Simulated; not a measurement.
# Optical spectrum of CuO (Tenorite), level by level

Settings are changed, step by step, from a base run on CuO (Tenorite).

Calculated with an electronic-structure code; DFT, PBE, plane-wave PAW, default files, scalar-relativistic, independent-particle optical response without local fields.

**1. Starting point**

It takes space group Cc (No. 9, monoclinic). Conventional cell: a = 4.689 Å, b = 3.427 Å, c = 5.132 Å, α = 90.00°, β = 99.65°, γ = 90.00°. Nearest to Cu lie 4 O at 1.91 to 2.02 Å. Nearest to O lie 4 Cu at 1.91 to 2.02 Å. Farther neighbours and most contacts between anions are not listed.

**2. Spectrum**

With the density converged, the vertical transitions are summed over the zone.

input.yaml reads:

```yaml
crystal:
  lattice:
    - [2.34465, -1.7134, 0.0]
    - [2.34465, 1.7134, 0.0]
    - [-0.8605543552, 0.0, 5.0594363927]
  atoms:
    - { symbol: Cu, position: [0.4968, 0.0032, 0.5] }
    - { symbol: Cu, position: [0.0032, 0.4968, 0.0] }
    - { symbol: O, position: [0.4056, 0.5714, 0.7537] }
    - { symbol: O, position: [0.5714, 0.4056, 0.2537] }
kpoints:
  mp_grid: { grid: [11, 11, 6] }
scf:
  occupations: { method: fermi_dirac, width: 0.05 }
hamiltonian:
  xc: pbe
  pseudopotentials: { kind: paw }
output:
  optics:
    e_range: [0, 20]
    de: 0.05
    sigma: 0.1
    drude_damping: 0.03
    nscf_kmesh: { grid: [12, 12, 8] }
    bands: { spectra_wanted_up_to: 20 }
```

The run is started by

```bash
$ dft run input.yaml --threads 4 --pin off --max-ram 8192MiB --backend cpu --events-out ev --progress --plain --runs-dir out
```

Numbers of over 12 decimals in the logs are rounded to 6 here.

Log:

```text
[...]
Crystal: 4 atoms, lattice volume = 40.651 Å³
Basis set: ecut = 420 eV, 789 PW (Γ)
Bands: 30, of which v1, the nominal top of the filled ones, is band 25 counted from 1 (24 counted from 0)
[...]
Space group: Cc (ITA 9), of the structure as read, at distance tolerance 3.4e-5 Å
k-points: 204 of 726 (time reversal used)
[...]
SCF 1 converged in 10 iterations: F = -14382.318520 eV  dr2 = 2.55e-12
[...]
SCF converged after 10 iterations
Free energy (F): -14382.318520 eV
[...]
Fermi energy:    12.206250 eV
[...]
(head of the table of spectra)
# intraband_term = drude
# n_periodic_directions = 3
# eps1_interband_at_0(xx yy zz xy xz yz) = 160.305238 34.662052 106.135078 0.000000 -93.619481 0.000000
# eps1_interband_at_0_completed(xx yy zz) = 160.447865 34.809968 106.281167
# k_sum = mesh_cells
# eps2_relative_error = 0.0014
# drude_weight_relative_error = 0.0044
# eps1_interband_at_0_relative_error = 0.0148
# f_sum_interband_n_eff(xx yy zz) = 16.985366 16.861234 16.812482
# f_sum_interband_n_eff_momentum_only(xx yy zz) = 13.107044 12.936322 12.839800
# fermi_ev = 12.202484
# fermi_mp_grid = 12 12 8
# fermi_mp_shift = 0 0 0
# occupation_method = fermi_dirac
# smearing_width_ev = 5e-2
# drude_damping_ev = 3e-2
# drude_plasma_energy_squared_ev2(xx yy zz xy xz yz) = 15.953199 4.257815 18.003973 0.000000 -10.479810 0.000000
# drude_plasma_energy_ev(xx yy zz) = 3.994146 2.063447 4.243109
# f_sum_intraband_n_eff(xx yy zz) = 0.470329 0.125528 0.530790
# f_sum_n_eff(xx yy zz) = 17.455695 16.986762 17.343271 of n_electrons = 50.000000
```

Wall time 2.3 min (4 threads of AMD EPYC 9R14 (Zen 4), shared host); peak memory 2.8 GiB.

This run has no spin polarisation, although Cu can carry a moment.

This step gave:

| Property | Result |
| --- | --- |
| main peak of the optical conductivity above 1 eV, first axis | 14.83 eV |
| Drude plasma energy, first axis | 3.994 eV |
| bands summed | 50 |
| spectra valid up to | 32.88 eV |
| program's estimate of the k-sum error in Im epsilon | 0.14 % |
| electrons in the f-sum | 17.46 |

The Im ε has structure finer than the step of the table below, so its rows give means over 1 eV, whole bins alone (the curve runs from 0.3 to 20 eV). Peaks (eV: height): E ∥ x 1.9: 8.49, 6.5: 5.47, 14.8: 2.60; E ∥ y 1.9: 8.82, 6.6: 6.68; E ∥ z 1.9: 19.2, 4.3: 5.05, 10.8: 4.45.

The Im ε by photon energy; means over each step:

```csv
photon energy (eV),E ∥ x,E ∥ y,E ∥ z
1,16.7,9.13,9.77
2,6.56,6.47,13.9
3,2.25,3.09,5.24
4,1.30,1.83,2.49
5,3.84,4.83,3.43
6,4.82,5.59,3.07
7,4.25,4.27,3.62
8,2.64,2.60,2.33
9,2.07,1.65,1.12
10,1.61,2.51,1.93
11,2.29,3.19,3.63
12,2.35,2.54,2.82
13,2.30,1.93,1.75
14,2.46,1.84,1.62
15,2.30,2.04,1.75
16,1.86,1.72,1.58
17,1.47,1.52,1.58
18,1.34,1.32,1.55
19,1.36,1.32,1.58
```

**3. Functional LDA**

Another local or semilocal functional on the same cell shows how much of the result is the choice of functional.

This step: DFT, LDA, plane-wave PAW, default files, scalar-relativistic, independent-particle optical response without local fields.

Changes to input.yaml since step 2:

```diff
@@ -15,3 +15,3 @@
 hamiltonian:
-  xc: pbe
+  xc: lda
   pseudopotentials: { kind: paw }
```

Log:

```text
[...]
Crystal: 4 atoms, lattice volume = 40.651 Å³
Basis set: ecut = 420 eV, 789 PW (Γ)
Bands: 30, of which v1, the nominal top of the filled ones, is band 25 counted from 1 (24 counted from 0)
[...]
k-points: 204 of 726 (time reversal used)
[...]
SCF 1 converged in 11 iterations: F = -14219.091385 eV  dr2 = 8.48e-12
[...]
SCF converged after 11 iterations
Free energy (F): -14219.091385 eV
[...]
Fermi energy:    11.730147 eV
[...]
(head of the table of spectra)
# intraband_term = drude
# n_periodic_directions = 3
[...]
# eps1_interband_at_0_completed(xx yy zz) = 159.896837 35.486988 105.195294
# k_sum = mesh_cells
# eps2_relative_error = 0.0014
# drude_weight_relative_error = 0.0043
# eps1_interband_at_0_relative_error = 0.0144
# f_sum_interband_n_eff(xx yy zz) = 17.318395 17.199429 17.153265
# f_sum_interband_n_eff_momentum_only(xx yy zz) = 13.371331 13.245809 13.104281
# fermi_ev = 11.726386
# fermi_mp_grid = 12 12 8
# fermi_mp_shift = 0 0 0
# occupation_method = fermi_dirac
# smearing_width_ev = 5e-2
# drude_damping_ev = 3e-2
[...]
# drude_plasma_energy_ev(xx yy zz) = 4.002316 2.090776 4.251407
# f_sum_intraband_n_eff(xx yy zz) = 0.472256 0.128875 0.532868
# f_sum_n_eff(xx yy zz) = 17.790651 17.328304 17.686133 of n_electrons = 50.000000
```

The job ended after 2.4 min (4 threads; peak memory 2.8 GiB).

Numbers from this step:

* main peak of the optical conductivity above 1 eV, first axis: 14.71 eV
* Drude plasma energy, first axis: 4.002 eV
* bands summed: 51
* spectra valid up to: 33.52 eV
* electrons in the f-sum: 17.79

The Im ε, E ∥ x has structure finer than the step of the table below, so its rows give means over 1 eV, whole bins alone (the curve runs from 0.3 to 20 eV). Peaks (eV: height): base run 1.9: 8.49, 6.5: 5.47, 14.8: 2.60; functional LDA 1.9: 8.89, 6.4: 5.75, 14.7: 2.65.

The runs together, line E ∥ x. Table of Im ε, E ∥ x by photon energy; means over each step:

```
photon energy (eV)  base run  functional LDA
                 1      16.7            17.1
                 2      6.56            6.89
                 3      2.25            2.26
                 4      1.30            1.34
                 5      3.84            4.07
                 6      4.82            5.13
                 7      4.25            4.13
                 8      2.64            2.66
                 9      2.07            2.05
                10      1.61            1.69
                11      2.29            2.39
                12      2.35            2.37
                13      2.30            2.40
                14      2.46            2.51
                15      2.30            2.27
                16      1.86            1.84
                17      1.47            1.44
                18      1.34            1.37
                19      1.36            1.34
```

The conductivity's main peak above 1 eV goes from 14.8 to 14.7 eV and the Drude plasma energy along the first axis goes from 3.99 to 4.00 eV, at about the same cost.

**4. Functional r2SCAN**

Against step 2, at the same geometry, the functional and the cutoff change.

One rung up from the GGA: a meta-GGA.

This step: DFT, r2SCAN, plane-wave PAW, default files, scalar-relativistic, independent-particle optical response without local fields.

Changes to input.yaml since step 3:

```diff
@@ -15,3 +15,3 @@
 hamiltonian:
-  xc: lda
+  xc: r2scan
   pseudopotentials: { kind: paw }
```

Total energies of two functionals don't compare. The cutoff isn't typed and follows the default for these files.

Log:

```text
[...]
Crystal: 4 atoms, lattice volume = 40.651 Å³
Basis set: ecut = 500 eV, 1035 PW (Γ), exchange–correlation on 96×96×160 points (64 copies of the dense FFT grid, shifted against one another)
Bands: 30, of which v1, the nominal top of the filled ones, is band 25 counted from 1 (24 counted from 0)
[...]
k-points: 204 of 726 (time reversal used)
[...]
SCF 1 converged in 12 iterations: F = -14397.134123 eV  dr2 = 8.42e-12
[...]
SCF converged after 12 iterations
Free energy (F): -14397.134123 eV
[...]
Fermi energy:    12.011581 eV
[...]
(head of the table of spectra)
# intraband_term = drude
# n_periodic_directions = 3
[...]
# eps1_interband_at_0_completed(xx yy zz) = 159.887327 31.618238 105.471445
# k_sum = mesh_cells
# eps2_relative_error = 0.0016
# drude_weight_relative_error = 0.0044
# eps1_interband_at_0_relative_error = 0.0160
# f_sum_interband_n_eff(xx yy zz) = 17.871747 17.760227 17.676199
# f_sum_interband_n_eff_momentum_only(xx yy zz) = 12.684589 12.552368 12.428031
# fermi_ev = 12.007302
# fermi_mp_grid = 12 12 8
# fermi_mp_shift = 0 0 0
# occupation_method = fermi_dirac
# smearing_width_ev = 5e-2
# drude_damping_ev = 3e-2
[...]
# drude_plasma_energy_ev(xx yy zz) = 4.051572 2.019578 4.294453
# f_sum_intraband_n_eff(xx yy zz) = 0.483951 0.120247 0.543713
# f_sum_n_eff(xx yy zz) = 18.355698 17.880474 18.219913 of n_electrons = 50.000000
```

Run time: 3.1 min. Hardware: 4 threads; peak memory 3.2 GiB; 12 min of CPU time.

Numbers from this step:

```
main peak of the optical conductivity above 1 eV, first axis : 15.66 eV
Drude plasma energy, first axis                              : 4.052 eV
spectra valid up to                                          : 34.76 eV
program's estimate of the k-sum error in Im epsilon          : 0.16 %
electrons in the f-sum                                       : 18.36
```

The Im ε, E ∥ x has structure finer than the step of the table below, so its rows give means over 0.5 eV, whole bins alone (the curve runs from 0.3 to 20 eV). Peaks (eV: height): base run 1.95: 8.49, 6.55: 5.47, 14.80: 2.60; functional r2SCAN 2.15: 7.26, 6.15: 4.82, 7.15: 4.87, 12.25: 2.46.

The runs together, line E ∥ x. Im ε, E ∥ x against photon energy; means over each step:

```
photon energy (eV)  base run  functional r2SCAN
               1.0      10.8               11.0
               1.5      4.18               1.93
               2.0      7.73               6.17
               2.5      4.35               4.70
               3.0      2.19               2.86
               3.5     0.825              0.946
               4.0      1.23              0.747
               4.5      2.36               1.46
               5.0      4.13               2.45
               5.5      4.44               3.45
               6.0      4.84               4.40
               6.5      5.22               3.64
               7.0      4.14               4.30
               7.5      3.12               3.90
               8.0      2.59               2.97
               8.5      2.45               2.37
               9.0      1.94               2.35
               9.5      1.77               1.97
              10.0      1.54               1.73
              10.5      1.89               1.34
              11.0      2.38               1.60
              11.5      2.47               2.02
              12.0      2.40               2.32
              12.5      2.13               2.35
              13.0      2.40               2.06
              13.5      2.28               2.15
              14.0      2.53               2.12
              14.5      2.43               2.23
              15.0      2.38               2.40
              15.5      1.98               2.35
              16.0      1.87               2.09
              16.5      1.68               1.91
              17.0      1.46               1.72
              17.5      1.33               1.56
              18.0      1.35               1.32
              18.5      1.34               1.29
              19.0      1.36               1.30
              19.5      1.32               1.27
```

The conductivity's main peak above 1 eV goes from 14.8 to 15.7 eV and the Drude plasma energy along the first axis goes from 3.99 to 4.05 eV, at 1.3 times the base run's time.

**5. Runs side by side**

Times are for 4 threads of AMD EPYC 9R14 (Zen 4), shared host. The series side by side:

```
no.                run  main peak of the optical conductivity above 1 eV, first axis (eV)  Drude plasma energy, first axis (eV)     time  memory (GiB)
  1           spectrum                                                              14.83                                 3.994  2.3 min           2.8
  2     functional LDA                                                              14.71                                 4.002  2.4 min           2.8
  3  functional r2SCAN                                                              15.66                                 4.052  3.1 min           3.2
```

**6. Results**

| Item | Value |
| --- | --- |
| main peak of the optical conductivity above 1 eV, first axis | 14.8 eV |
| Drude plasma energy, first axis | 3.99 eV |

The Drude plasma energy along the first axis moves most in “functional r2SCAN” (+1 %). It changes by under 1 % in “functional LDA”. Along x the bare Drude plasma energy is 4.0 eV; Re ε first rises through zero at 3.27 eV. In the base run ε includes the program's bounded estimate of what the bands above those summed add. The carriers' damping of 0.03 eV is typed, not computed; at 0.8 eV the carriers give 5 % of Im ε along the first axis; the rest comes from the sum over bands, which at low energy also holds close bands and the noise of the mesh. The run has no spin polarisation; magnetic order or correlation, untested here, could change the spectrum. The Fermi-Dirac width of 0.05 eV acts as an electron temperature of 580 K in the carriers' term.

[Logs are printed without paths, hosts, clocks, repeated set-up lines and the standing remarks that a program may print on its own settings, such as how far it seeks lower states.]

[Hosts, paths, dates, database ids (printed as entryN), source tags and the programs' standing remarks are cut or masked in the printed files.]
